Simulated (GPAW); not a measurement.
**Angle-resolved view of the (111) face of fcc Pb (6-atom slab)**

Aim: the bands that angle-resolved photoemission would see on the (111) face of fcc Pb (6-atom slab), and the vacuum level. Spin–orbit coupling is left out of the bands unless a step names it.

Main program and level: GPAW 26.7.0; DFT, PBEsol, PAW datasets of GPAW, plane waves, scalar-relativistic.

## (1) The starting structure

The cell holds 6 atoms: 6 Pb. Cell: a = 3.500 Å, b = 3.500 Å, c = 28.290 Å, α = 90.0°, β = 90.0°, γ = 60.0°. It derives from Pb. How the cell was made: stoichiometric; both faces alike. Regions: L1, 1 atom (1 Pb); L2, 1 atom (1 Pb); L3, 1 atom (1 Pb); rest, 3 atoms (3 Pb). Vacuum lies along c.

As a file:

```
Pb
1.0
     3.50021    0.00000    0.00000
     1.75010    3.03127    0.00000
     0.00000    0.00000   28.28953
Pb
6
Direct
  0.00000 0.00000 0.75256
  0.33333 0.33333 0.65154
  0.66667 0.66667 0.55051
  0.00000 0.00000 0.44949
  0.33333 0.33333 0.34846
  0.66667 0.66667 0.24744
```

## (2) Relaxing the atoms

Levels and vacuum steps follow bond lengths, so the atoms are relaxed first. 2 atoms are held to stand for the bulk.

run.py

```python
import json
import numpy as np
from ase import Atoms
from ase.parallel import paropen
from gpaw import GPAW, PW, FermiDirac, Mixer, MixerDif, setup_paths
from ase.constraints import FixAtoms
from ase.optimize import BFGS

setup_paths.insert(0, '.')
atoms = Atoms(['Pb', 'Pb', 'Pb', 'Pb', 'Pb', 'Pb'],
              cell=[[3.500207, 0.0, 0.0], [1.750103, 3.031268, 0.0], [0.0, 0.0, 28.289535]],
              scaled_positions=[[0.0, 0.0, 0.752559], [0.333333, 0.333333, 0.651535], [0.666667, 0.666667, 0.550512], [0.0, 0.0, 0.449488], [0.333333, 0.333333, 0.348465], [0.666667, 0.666667, 0.247441]],
              pbc=(True, True, True))
params = dict(mode=PW(420),
              xc='PBEsol',
              kpts={'size': (12, 12, 1), 'gamma': True},
              occupations=FermiDirac(0.05),
              nbands=-8,
              maxiter=200,
              txt='gs.txt',
              mixer=Mixer(0.05, 8, 80))
atoms.set_constraint(FixAtoms([2, 3]))
atoms.calc = calc = GPAW(**params)
opt = BFGS(atoms, trajectory='relax.traj', logfile='relax.log')
done = opt.run(fmax=0.03, steps=45)
atoms.get_potential_energy()
ef = calc.get_fermi_level()
nk, ns = len(calc.get_ibz_k_points()), calc.get_number_of_spins()
out = dict(free=atoms.get_potential_energy(force_consistent=True), ef=ef, nel=calc.get_number_of_electrons(), cell=atoms.cell[:], frac=atoms.get_scaled_positions(wrap=False),
           eig=[[calc.get_eigenvalues(k, s) for k in range(nk)] for s in range(ns)], forces=atoms.get_forces(apply_constraint=False), done=bool(done))
out['v'] = calc.get_electrostatic_potential().mean(axis=(0, 1))
with paropen('out.json', 'w') as f:
    json.dump(out, f, default=lambda a: a.tolist())
```

On the command line:

```bash
$ gpaw-setup -f PBEsol Pb > setup.log
$ OMP_NUM_THREADS=1 mpirun -n 4 gpaw python run.py > run.log
```

Numbers of over 12 decimals in the logs are rounded to 6 here.

The program printed:

```text
__  _  _
 | _ |_)|_||  |
 |__||  | ||/\| - 26.7.0

units:  Angstrom and eV
cores:  4
OpenMP: True

Versions:

Paths:

Git-hashes:

OMP_NUM_THREADS: 1

Environment variables:
  GPAW_CPUPY:          False
  GPAW_DEBUG:          False
  GPAW_MPI_BACKEND:    cgpaw
  GPAW_MPI_OPTIONS:    None
  GPAW_NO_C_EXTENSION: False
  GPAW_NO_GPU_MPI:     False
  GPAW_TRACE:          False
  GPAW_USE_GPUS:       False

Input parameters:
  mode=PW(ecut=420.0),
  kpts=MonkhorstPack(size=(12, 12, 1), gamma=True),
  maxiter=200,
  mixer=Pulay(name='pulay', nmaxold=8, beta=0.05, weight=80, sigma=0.015, g_ss=None),
  nbands=-8,
  occupations=Occupations(name='fermi-dirac', width=0.05, fixmagmom=False),
  xc=XC(name='PBEsol')

Diagonalizing LCAO Hamiltonian
Converting LCAO to pw mode

       Pb

            Pb

                 Pb

       Pb

            Pb

                 Pb

Atoms  # Å, Bohr magnetons
|   | symbol |        x |        y |         z |    initial magnetic moments |
|---|--------|----------|----------|-----------|-----------------------------|
| 0 |     Pb | 0.000000 | 0.000000 | 21.289544 | ( 0.0000,  0.0000,  0.0000) |
| 1 |     Pb | 1.750102 | 1.010422 | 18.431622 | ( 0.0000,  0.0000,  0.0000) |
| 2 |     Pb | 3.500208 | 2.020846 | 15.573728 | ( 0.0000,  0.0000,  0.0000) |
| 3 |     Pb | 0.000000 | 0.000000 | 12.715807 | ( 0.0000,  0.0000,  0.0000) |
| 4 |     Pb | 1.750102 | 1.010422 |  9.857913 | ( 0.0000,  0.0000,  0.0000) |
| 5 |     Pb | 3.500208 | 2.020846 |  6.999991 | ( 0.0000,  0.0000,  0.0000) |

Unit cell  # Å
| periodic |        x |        y |         z |   lengths |    angles |
|----------|----------|----------|-----------|-----------|-----------|
|      yes | 3.500207 | 0.000000 |  0.000000 |  3.500207 | 90.000000 |
|      yes | 1.750103 | 3.031268 |  0.000000 |  3.500207 | 90.000000 |
|      yes | 0.000000 | 0.000000 | 28.289535 | 28.289535 | 60.000006 |

Number of symmetries: 1
Symmetry operations  # r_c * U_cc + t_c -> r_c
|   | kind |            matrix            |
|---|------|------------------------------|
| 0 |  E   |  1, 0, 0,  0, 1, 0,  0, 0, 1 |

BZ-sampling:
  Number of BZ points: 144
  Number of IBZ points: 74

  Monkhorst-Pack size: [12, 12, 1]
  Monkhorst-Pack shift: [0.041667, 0.041667, 0.0]

K-points  # in reciprocal-cell coordinates
|     |                                coordinates |     weight |
|-----|--------------------------------------------|------------|
|   0 | ( -0.00000000,  -0.00000000,   0.00000000) | 0.00694444 |
|   1 | ( -0.00000000,   0.08333333,   0.00000000) | 0.01388889 |
|   2 | ( -0.00000000,   0.16666667,   0.00000000) | 0.01388889 |
|   3 | ( -0.00000000,   0.25000000,   0.00000000) | 0.01388889 |
|   4 | ( -0.00000000,   0.33333333,   0.00000000) | 0.01388889 |
|   5 | ( -0.00000000,   0.41666667,   0.00000000) | 0.01388889 |
|   6 | ( -0.00000000,   0.50000000,   0.00000000) | 0.00694444 |
|   7 | (  0.08333333,  -0.41666667,   0.00000000) | 0.01388889 |
|   8 | (  0.08333333,  -0.33333333,   0.00000000) | 0.01388889 |
|   9 | (  0.08333333,  -0.25000000,   0.00000000) | 0.01388889 |
| ... |                                            |            |
|  73 | (  0.50000000,   0.50000000,   0.00000000) | 0.00694444 |

Plane wave coefficients: 5898
Cutoff: 420.0 eV

Spin-components: 1 (collinear spins)
Bands:           50
Projectors:      36
Spin-degeneracy: 2
Datatype:        complex128

  Storage: CPU
  Wave functions: 348_392_000 bytes (87_098_000 per core)
  Projectors: 146_324_640 bytes (36_581_160 per core)

Parallelization:
  kpt:    4
  domain: 1
  band:   1

Density:
  Valence electrons: 84.0
  Components: 1
  Grid points: [ 18  18 135]
  Charge: 0.0  # |e|

Potential:
  Grid points: [ 18  18 135]

species:
  Pb:
    name:    Lead
    Z:       82.0
    valence: 14
    core:    68
    charge:  0.0  # [|e|]
    compensation charges:
      type: gauss
      rc: 0.38  # [Å]
      lmax: 2
    cutoffs:
      filter: 2.36  # [Å]
      core: 2.43  # [Å]
    projectors
    | kind |    occ | energy [eV] | rcut [Å] |
    |------|--------|-------------|----------|
    |   6s |  2.000 |     -12.024 |    1.259 |
    |   6p |  2.000 |      -3.525 |    1.275 |
    |   5d | 10.000 |     -21.194 |    1.217 |
    |    s |        |      15.187 |    1.259 |
    |    p |        |      23.686 |    1.275 |
    |    d |        |       6.017 |    1.217 |

    Using partial waves for Pb as LCAO basis

Reference energy: -3402737.965563  # eV

eigensolver:
  PPCG
  Converge bands: occupied
  niter=2

density mixing:
  Pulay-Mixer
  Linear mixing parameters: 0.05
  Old densities: 8
  Fourier metric: weight=80, sigma=0.015

occupation numbers:
  Fermi-Dirac:
    width: 0.0500  # eV

poisson solver:
  ecut: 3360.0  # eV

xc functional:
  name: PBEsol with 2 nearest neighbor stencil

Initialization done in: 3.530 s

convergence criteria:
- Maximum [total energy] change in last 3 cyles: 0.0005 eV / valence electron
- Maximum integral of absolute [dens]ity change: 0.0001 electrons / valence electron
- Maximum integral of absolute [eigenst]ate change: 4e-08 eV^2 / valence electron
maximum number of iterations: 200

SCF iterations
|iter     |     time |      energy | eigst |  dens |
|---------|----------|-------------|-------|-------|
|iter:   1|       0s |  -24.735918 | -0.10 |       |
|iter:   2|      12s |  -24.748640 | -1.62 | -1.71 |
|iter:   3|      24s |  -24.728871c| -2.76 | -1.77 |
|iter:   4|      35s |  -24.665396 | -2.34 | -1.81 |
|iter:   5|      47s |  -24.652714 | -3.10 | -2.07 |
|iter:   6|      59s |  -24.650811c| -3.12 | -2.21 |
|iter:   7|      71s |  -24.648845c| -3.73 | -2.40 |
|iter:   8|      82s |  -24.648081c| -4.29 | -2.70 |
|iter:   9|      94s |  -24.647914c| -4.22 | -2.69 |
|iter:  10|     106s |  -24.647954c| -5.06 | -3.53 |
|iter:  11|     117s |  -24.647960c| -5.55 | -3.73 |
|iter:  12|     129s |  -24.647982c| -5.58 | -3.77 |
|iter:  13|     141s |  -24.647987c| -6.18 | -4.23c|
|iter:  14|     153s |  -24.647987c| -6.78 | -4.30c|
|iter:  15|     162s |  -24.647988c| -7.14 | -4.36c|
|iter:  16|     174s |  -24.647990c| -6.75 | -4.39c|
|iter:  17|     186s |  -24.647990c| -7.32 | -4.67c|
|iter:  18|     194s |  -24.647990c| -7.51c| -4.75c|

Converged in 18 steps
SCF loop duration: 205.246 s (11.403 s/step)
Energy contributions relative to reference atoms: (reference = -3402737.965563)

Energy contributions:
  Kinetic:          44.141838
  Coulomb:         -45.999696
  Zero:              0.319982
  External:          0.000000
  Xc:              -23.096337
  Entropy:          -0.027554
  Spinorbit:         0.000000
[...]
|----------|----------|----------|
| -0.00000 | -0.00000 | -0.22710 |  # Pb   0
|  0.00000 |  0.00000 |  0.25227 |  # Pb   1
| -0.00000 | -0.00000 | -0.04029 |  # Pb   2
| -0.00000 | -0.00000 |  0.04047 |  # Pb   3
|  0.00000 |  0.00000 | -0.25243 |  # Pb   4
| -0.00000 | -0.00000 |  0.22725 |  # Pb   5

Force computation time: 0.916  # s

       Pb

            Pb

                 Pb

       Pb

            Pb

                 Pb

Atoms  # Å, Bohr magnetons
|   | symbol |         x |         y |         z |    initial magnetic moments |
|---|--------|-----------|-----------|-----------|-----------------------------|
| 0 |     Pb | -0.000000 | -0.000000 | 21.214237 | ( 0.0000,  0.0000,  0.0000) |
| 1 |     Pb |  1.750102 |  1.010422 | 18.515362 | ( 0.0000,  0.0000,  0.0000) |
| 2 |     Pb |  3.500208 |  2.020846 | 15.573728 | ( 0.0000,  0.0000,  0.0000) |
| 3 |     Pb |  0.000000 |  0.000000 | 12.715807 | ( 0.0000,  0.0000,  0.0000) |
| 4 |     Pb |  1.750102 |  1.010422 |  9.774124 | ( 0.0000,  0.0000,  0.0000) |
| 5 |     Pb |  3.500208 |  2.020846 |  7.075343 | ( 0.0000,  0.0000,  0.0000) |

Unit cell  # Å
| periodic |        x |        y |         z |   lengths |    angles |
|----------|----------|----------|-----------|-----------|-----------|
|      yes | 3.500207 | 0.000000 |  0.000000 |  3.500207 | 90.000000 |
|      yes | 1.750103 | 3.031268 |  0.000000 |  3.500207 | 90.000000 |
|      yes | 0.000000 | 0.000000 | 28.289535 | 28.289535 | 60.000006 |

Initialization done in: 1.547 s

convergence criteria:
- Maximum [total energy] change in last 3 cyles: 0.0005 eV / valence electron
- Maximum integral of absolute [dens]ity change: 0.0001 electrons / valence electron
- Maximum integral of absolute [eigenst]ate change: 4e-08 eV^2 / valence electron
maximum number of iterations: 200

SCF iterations
|iter     |     time |      energy | eigst |  dens |
|---------|----------|-------------|-------|-------|
|iter:   1|     309s |  -25.099739 | -1.20 |       |
|iter:   2|     321s |  -24.786196 | -1.85 | -1.71 |
|iter:   3|     333s |  -24.734011 | -2.80 | -2.08 |
|iter:   4|     344s |  -24.693733 | -2.44 | -2.19 |
|iter:   5|     356s |  -24.687636 | -3.12 | -2.51 |
|iter:   6|     368s |  -24.684312c| -3.46 | -2.72 |
|iter:   7|     380s |  -24.683290c| -3.95 | -2.96 |
|iter:   8|     391s |  -24.682853c| -4.24 | -3.05 |
[...]
|iter:  12|     439s |  -24.682638c| -7.03 | -3.99 |
|iter:  13|     450s |  -24.682634c| -6.90 | -4.11c|
|iter:  14|     462s |  -24.682631c| -6.89 | -4.33c|
|iter:  15|     468s |  -24.682631c| -7.81c| -4.77c|

Converged in 15 steps
SCF loop duration: 169.505 s (11.300 s/step)
Energy contributions relative to reference atoms: (reference = -3402737.965563)

Energy contributions:
  Kinetic:          46.188858
  Coulomb:         -47.520949
  Zero:              0.308050
  External:          0.000000
  Xc:              -23.644756
  Entropy:          -0.027667
  Spinorbit:         0.000000
  ----------------------------
  Free energy:     -24.696465
  Extrapolated:    -24.682631

dipole moment: (0.041710, 0.024082, -0.000550)  # |e|*Ang

Fermi level: 2.951
Eigenvalues  # (at kpt = [-0.000, -0.000, 0.000])
| band index |      eig [eV] | occ [0-2] |
|------------|---------------|-----------|
[...]
|        ... |               |           |
[...]
|        ... |               |           |
[...]
No gap
No difference between direct/indirect transitions

Forces  # eV/Ang
|        x |        y |        z |
|----------|----------|----------|
| -0.00000 | -0.00000 |  0.01879 |  # Pb   0
|  0.00000 |  0.00000 | -0.07596 |  # Pb   1
| -0.00000 | -0.00000 |  0.06249 |  # Pb   2
|  0.00000 | -0.00000 | -0.06346 |  # Pb   3
|  0.00000 |  0.00000 |  0.07433 |  # Pb   4
| -0.00000 | -0.00000 | -0.01736 |  # Pb   5

Force computation time: 0.916  # s

       Pb

            Pb

                 Pb

       Pb

            Pb

                 Pb

Atoms  # Å, Bohr magnetons
|   | symbol |         x |         y |         z |    initial magnetic moments |
|---|--------|-----------|-----------|-----------|-----------------------------|
| 0 |     Pb | -0.000000 | -0.000000 | 21.225891 | ( 0.0000,  0.0000,  0.0000) |
| 1 |     Pb |  1.750102 |  1.010422 | 18.501762 | ( 0.0000,  0.0000,  0.0000) |
| 2 |     Pb |  3.500208 |  2.020846 | 15.573728 | ( 0.0000,  0.0000,  0.0000) |
| 3 |     Pb |  0.000000 |  0.000000 | 12.715807 | ( 0.0000,  0.0000,  0.0000) |
| 4 |     Pb |  1.750102 |  1.010422 |  9.787713 | ( 0.0000,  0.0000,  0.0000) |
| 5 |     Pb |  3.500208 |  2.020846 |  7.063700 | ( 0.0000,  0.0000,  0.0000) |

Unit cell  # Å
| periodic |        x |        y |         z |   lengths |    angles |
|----------|----------|----------|-----------|-----------|-----------|
|      yes | 3.500207 | 0.000000 |  0.000000 |  3.500207 | 90.000000 |
|      yes | 1.750103 | 3.031268 |  0.000000 |  3.500207 | 90.000000 |
|      yes | 0.000000 | 0.000000 | 28.289535 | 28.289535 | 60.000006 |

Initialization done in: 1.551 s

convergence criteria:
- Maximum [total energy] change in last 3 cyles: 0.0005 eV / valence electron
- Maximum integral of absolute [dens]ity change: 0.0001 electrons / valence electron
- Maximum integral of absolute [eigenst]ate change: 4e-08 eV^2 / valence electron
maximum number of iterations: 200

SCF iterations
|iter     |     time |      energy | eigst |  dens |
|---------|----------|-------------|-------|-------|
|iter:   1|     481s |  -24.696092c| -2.66 |       |
|iter:   2|     493s |  -24.688043c| -3.46 | -2.48 |
|iter:   3|     505s |  -24.686827c| -4.23 | -2.81 |
|iter:   4|     516s |  -24.685611c| -4.71 | -2.89 |
|iter:   5|     528s |  -24.684522c| -4.05 | -2.99 |
|iter:   6|     541s |  -24.684139c| -4.24 | -3.28 |
|iter:   7|     552s |  -24.684126c| -5.45 | -3.80 |
|iter:   8|     564s |  -24.684078c| -5.73 | -3.79 |
|iter:   9|     576s |  -24.684076c| -6.61 | -4.14c|
|iter:  10|     588s |  -24.684075c| -7.24 | -4.15c|
|iter:  11|     600s |  -24.684078c| -6.57 | -4.28c|
|iter:  12|     608s |  -24.684077c| -7.45c| -4.63c|

Converged in 12 steps
SCF loop duration: 138.121 s (11.510 s/step)
Energy contributions relative to reference atoms: (reference = -3402737.965563)

Energy contributions:
  Kinetic:          45.737107
  Coulomb:         -47.174773
  Zero:              0.310107
  External:          0.000000
  Xc:              -23.542895
  Entropy:          -0.027245
  Spinorbit:         0.000000
  ----------------------------
  Free energy:     -24.697700
  Extrapolated:    -24.684077

dipole moment: (0.040272, 0.023252, 0.001943)  # |e|*Ang

Fermi level: 2.960
Eigenvalues  # (at kpt = [-0.000, -0.000, 0.000])
| band index |      eig [eV] | occ [0-2] |
|------------|---------------|-----------|
[...]
|        ... |               |           |
[...]
|         40 |         5.710 |     0.000 |
|         41 |         6.801 |     0.000 |
|         42 |         6.906 |     0.000 |
|         43 |         8.616 |     0.000 |
|         44 |         8.620 |     0.000 |
|         45 |         8.620 |     0.000 |
|         46 |         8.624 |     0.000 |
|        ... |               |           |
|         49 |         9.158 |     0.000 |

No gap
No difference between direct/indirect transitions

Forces  # eV/Ang
|        x |        y |        z |
|----------|----------|----------|
| -0.00000 | -0.00000 | -0.01453 |  # Pb   0
|  0.00000 |  0.00000 | -0.01502 |  # Pb   1
| -0.00000 | -0.00000 |  0.04556 |  # Pb   2
|  0.00000 |  0.00000 | -0.04604 |  # Pb   3
|  0.00000 |  0.00000 |  0.01536 |  # Pb   4
| -0.00000 | -0.00000 |  0.01412 |  # Pb   5

Force computation time: 0.921  # s

timing:  # [seconds]
  Total:  624.241  # ━━━━━━━━━━━━━━━━━━━━━━━━━━━━━━━━━━━━━━━━━━━━━━━━━━━━━━━━
  Init:     3.122  # ╸
  SCF:    611.949  # ━━━━━━━━━━━━━━━━━━━━━━━━━━━━━━━━━━━━━━━━━━━━━━━━━━━━━━━
  Forces:   3.681  # ╸
  Move:     4.655  # ╸

Max RSS: 337.086  # MiB
```

It took 10 min on 4 MPI ranks of Arm Neoverse V1, shared host; 42 min of CPU time.

Step by step:

| step | energy less that of the first step (eV) | largest force (eV/Å) |
| --- | --- | --- |
| 1 | 0.0000 | 0.2669 |
| 2 | -0.0036 | 0.2524 |
| 3 | -0.0346 | 0.0760 |
| 4 | -0.0361 | 0.0154 |

The atoms that moved most (Å):

| atom | dx | dy | dz | length |
| --- | --- | --- | --- | --- |
| Pb5 | 0.000 | 0.000 | -0.070 | 0.070 |
| Pb2 | 0.000 | 0.000 | 0.070 | 0.070 |
| Pb6 | 0.000 | 0.000 | 0.064 | 0.064 |
| Pb1 | 0.000 | 0.000 | -0.064 | 0.064 |

Final coordinates:

```cif
data_structure
_symmetry_space_group_name_H-M 'P 1'
_symmetry_Int_Tables_number 1
_cell_length_a 3.5002
_cell_length_b 3.5002
_cell_length_c 28.2895
_cell_angle_alpha 90.000
_cell_angle_beta 90.000
_cell_angle_gamma 60.000
_cell_volume 300.15
loop_
_atom_site_label
_atom_site_type_symbol
_atom_site_fract_x
_atom_site_fract_y
_atom_site_fract_z
_atom_site_occupancy
Pb1 Pb 0.00000 0.00000 0.75031 1
Pb2 Pb 0.33333 0.33333 0.65401 1
Pb3 Pb 0.66667 0.66667 0.55051 1
Pb4 Pb 0.00000 0.00000 0.44949 1
Pb5 Pb 0.33333 0.33333 0.34598 1
Pb6 Pb 0.66667 0.66667 0.24969 1
```

Numbers from this step:

- free energy: -24.70 eV
- Fermi energy: 2.960 eV
- work function, upper face: 3.932 eV
- work function, lower face: 3.932 eV

The relaxation ends 6.0 meV an atom lower, with a reported largest force of 0.015 eV/Å.

(Part 1 of 2 ends here.)

[Logs are printed without paths, hosts, clocks, repeated set-up lines and the standing remarks that a program may print on its own settings, such as how far it seeks lower states.]

[Hosts, paths, dates, database ids (printed as entryN), source tags and the programs' standing remarks are cut or masked in the printed files.]

[Maps of the electrostatic potential energy from the unnamed code leave out the sawtooth potential of an applied field or a dipole correction, so their vacuum need not be flat; work functions include it.]
